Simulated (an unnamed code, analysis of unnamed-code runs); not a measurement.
# A hop of F in CsCaF3 (Pm-3m), charge 0, part 3 of 3

Aim: the barrier of one jump in CsCaF3 (Pm-3m) at charge 0: V_F hop (4.5 Å). The model is a cell of 60 host atoms with 1 F taken out; F is the atom that moves.

unnamed code; plane-wave PAW DFT, PBEsol; nudged elastic band between two relaxed defect structures.

So far, barrier forward (eV): step 4 (nudged elastic band, charge 0, PBEsol) 1.92; step 6 (barrier from single points, PBEsol, denser k-mesh) 1.91.

### 7. Single point at the start point, LDA

Three single points with LDA show how much the barrier depends on that choice; lattice and path are kept. The start is shown; top and end are run alike.

This step: plane-wave PAW DFT, LDA; single point of a defect supercell on a structure of the PBEsol path.

q0_M1.start.lda/input.yaml reads:

```yaml
crystal:
  lattice:
    - [8.98746481, 4.4937324, 0.0]
    - [-8.98746481, 8.98746481, 0.0]
    - [0.0, 0.0, 8.98746481]
  atoms:
    - { symbol: Cs, position: [-0.00033347, 2.881e-05, -0.00036174] }
    - { symbol: Cs, position: [0.33280925, 0.33281291, -0.00042889] }
[... 3 atom lines left out ...]
    - { symbol: Ca, position: [0.66441611, 0.41470933, 0.24971795] }
[... 26 atom lines left out ...]
    - { symbol: Cs, position: [0.66382575, 0.66795755, -0.00383747] }
    - { symbol: Ca, position: [0.00148843, 0.75160519, 0.2497391] }
    - { symbol: Ca, position: [0.33293609, 0.58314969, 0.24970739] }
    - { symbol: Ca, position: [0.66659601, 0.91642615, 0.24974826] }
[... 1 atom line left out ...]
    - { symbol: F, position: [0.49825542, 0.49811974, 0.24974252] }
    - { symbol: F, position: [0.83478011, 0.8343989, 0.24955402] }
[... 1 atom line left out ...]
    - { symbol: F, position: [0.5000324, 0.74968105, 0.24967308] }
[... 5 atom lines left out ...]
    - { symbol: Cs, position: [0.66369509, 0.66779115, 0.50328054] }
[... 9 atom lines left out ...]
    - { symbol: F, position: [0.00098627, 0.75142338, 0.49936632] }
    - { symbol: F, position: [0.33293103, 0.58315161, 0.49978094] }
    - { symbol: F, position: [0.66645049, 0.91673659, 0.49979848] }
basis:
  ecutwfc: 420
  xc_grid: 2
hamiltonian:
  xc: lda
kpoints:
  mp_grid: { grid: [1, 1, 1], shift: [0.25, 0.25, 0.25] }
magnetization:
  spin_polarized: true
  initial_magnetization: 1
  spin_locking: { lock_magnetization: hard }
scf:
  occupations: { method: fixed }
  max_iter: 150
output:
  forces: true
  eigenvalues: true
checkpoint:
  write: "../q0_M1.start.lda.run"
  compress: false
  write_wavefunctions: false
  write_every: 100000
```

On the command line:

```bash
> dft run input.yaml --threads 32 --pin off --max-ram 84787MiB --backend cuda --events-out ev --progress --plain --runs-dir out --max-vram 78GiB
```

Numbers of over 12 decimals in the logs are rounded to 6 here.

The log of the run:

```text
[...]
Crystal: 59 atoms, lattice volume = 1088.937 Å³
Basis set: ecut = 420 eV, 21293 PW (Γ), exchange–correlation on 144×180×128 points (8 copies of the dense FFT grid, shifted against one another)
Bands: 296, of which v1, the nominal top of the filled ones, is band 237 counted from 1 (236 counted from 0)
Symmetry: 1 space group operations
[...]
k-points: 1
[...]
Starting moments: Σ|m| = 1 μB on 59 of 59 sites
[...]
SCF iter   1: F=—  HF=-115309.655574 eV  |F-HF|=—  |Δ(HF+E_count)|=         —  Δρ=9.97e-2 (↑9.97e-2 ↓9.90e-2)  dr2=3.97e2  dr2_m=5.73e-2  M=1.000 μB ∫|m|=1.080 μB  β_m=0.30  ethr=3.10e-3  ⟨swp⟩=8.0  Hψ=2156  notcnv=0  defer=112
[...]
SCF iter   6: F=—  HF=-115219.272811 eV  |F-HF|=—  |Δ(HF+E_count)|=   2.33e-3  Δρ=3.53e-4 (↑3.53e-4 ↓3.53e-4)  dr2=7.50e-3  dr2_m=1.07e-5  M=1.000 μB ∫|m|=1.011 μB  β_m=0.82  ethr=2.32e-5  ⟨swp⟩=5.0  Hψ=934  notcnv=0  defer=115
[...]
SCF 1 converged in 12 iterations: F = -115219.278837 eV  dr2 = 3.50e-8
[...]
SCF converged after 12 iterations
[...]
```

Run time: 2 s. Hardware: 1 × NVIDIA GB200 with 32 threads of Arm Neoverse V2, shared host; peak memory 1.4 GiB.

Read from the output:

- free energy: -115219.2788 eV
- total moment: 1 μB
- integral of the absolute spin density: 1.011 μB
- spin contamination: 4.97e-4

### 8. Barrier from single points, LDA

Analysis of the runs above: barrier from LDA single points on the PBEsol path.

It gives:

```
barrier forward  : 1.762 eV
barrier backward : 1.759 eV
end less start   : 0.002944 eV
```

This gives 1.762 eV against the band's 1.918 eV.

### 9. Single point at the start point, r2SCAN

Three single points with a meta-GGA, at its higher cutoff of 500 eV, show what it does to the barrier on the path found. The start is shown; top and end are run alike.

This step: plane-wave PAW DFT, r2SCAN; single point of a defect supercell on a structure of the PBEsol path.

q0_M1.start.r2scan/input.yaml, as its differences from q0_M1.start.lda/input.yaml of step 7:

```diff
@@ -27,6 +27,6 @@
 basis:
-  ecutwfc: 420
+  ecutwfc: 500
   xc_grid: 2
 hamiltonian:
-  xc: lda
+  xc: r2scan
 kpoints:
@@ -44,3 +44,3 @@
 checkpoint:
-  write: "../q0_M1.start.lda.run"
+  write: "../q0_M1.start.r2scan.run"
   compress: false
```

The log of the run:

```text
[...]
Warning: This run holds its total moment fixed (magnetization.spin_locking.lock_magnetization: hard) and mixes its density by anderson or broyden (scf.mixing.algorithm, typed or taken by auto). [...]
[...]
Crystal: 59 atoms, lattice volume = 1088.937 Å³
Basis set: ecut = 500 eV, 27587 PW (Γ), exchange–correlation on 150×192×144 points (8 copies of the dense FFT grid, shifted against one another)
Bands: 296, of which v1, the nominal top of the filled ones, is band 237 counted from 1 (236 counted from 0)
Symmetry: 1 space group operations
[...]
k-points: 1
[...]
Starting moments: Σ|m| = 1 μB on 59 of 59 sites
[...]
SCF iter   1: F=—  HF=-118606.710281 eV  |F-HF|=—  |Δ(HF+E_count)|=         —  Δρ=7.52e-2 (↑7.52e-2 ↓7.43e-2)  dr2=2.21e2  dr2_τ=1.09e0  dr2_m=6.27e-2  M=1.000 μB ∫|m|=1.108 μB  β_m=1.20  ethr=3.10e-3  ⟨swp⟩=8.0  Hψ=2838  notcnv=0  defer=114
[...]
SCF iter   2: F=—  HF=-118558.036301 eV  |F-HF|=—  |Δ(HF+E_count)|=    4.87e1  Δρ=2.23e-2 (↑2.23e-2 ↓2.21e-2)  dr2=3.17e1  dr2_τ=7.84e-1  dr2_m=5.44e-3  M=1.000 μB ∫|m|=1.107 μB  β_m=1.20  ethr=3.10e-3  ⟨swp⟩=5.0  Hψ=1406  notcnv=0  defer=110  κ⁻¹=1.0e0(r=1)
[...]
SCF 1 converged in 17 iterations: F = -118548.613152 eV  dr2 = 1.11e-8
[...]
SCF converged after 17 iterations
[...]
```

The job ended after 2.5 s (1 × NVIDIA GB200 with 32 threads; peak memory 1.6 GiB; 6.6 s of CPU time).

Read from the output:

```yaml
free_energy: -118548.6132 eV
total_moment: 1 μB
integral_of_the_absolute_spin_density: 1.022 μB
spin_contamination: 4.92e-4
```

### 10. Barrier from single points, r2SCAN

Analysis of the runs above: barrier from r2SCAN single points on the PBEsol path.

It gives:

```
barrier forward  : 2.295 eV
barrier backward : 2.295 eV
end less start   : -3.93e-4 eV
```

This gives 2.295 eV against the band's 1.918 eV.

### 11. What came out

```yaml
barrier_forward: 1.92 eV
barrier_backward: 1.92 eV
end_less_start: 0.00 eV
hop_length: 4.50 Å
band_iterations_as_the_log_counts_them: 20
barrier_from_single_points_pbesol_denser_k_mesh: 1.91 eV
barrier_from_single_points_lda: 1.76 eV
barrier_from_single_points_r2scan: 2.29 eV
```

The top of the band lies 1.92 eV above the start and 1.92 eV above the end, which are alike in energy and neighbours. With an assumed prefactor of 1e13 per second it gives one hop a second along this one path at about 740 K; whether such hops link up through the crystal wasn't checked. Across functionals on this path (PBEsol 1.918, LDA 1.762 and r2SCAN 2.295 eV) the forward values spread by 0.533 eV. What this leaves open: one k-point off the zone centre stands for the whole zone; periodic copies of the defect are only 9.0 Å apart; PBEsol makes the gap too small and tends to spread out bound carriers; spin–orbit coupling, which can matter with heavy atoms, is left out.

[Logs are printed without paths, hosts, clocks, repeated set-up lines and the standing remarks that a program may print on its own settings, such as how far it seeks lower states.]

[Hosts, paths, dates, database ids (printed as entryN), source tags and the programs' standing remarks are cut or masked in the printed files.]
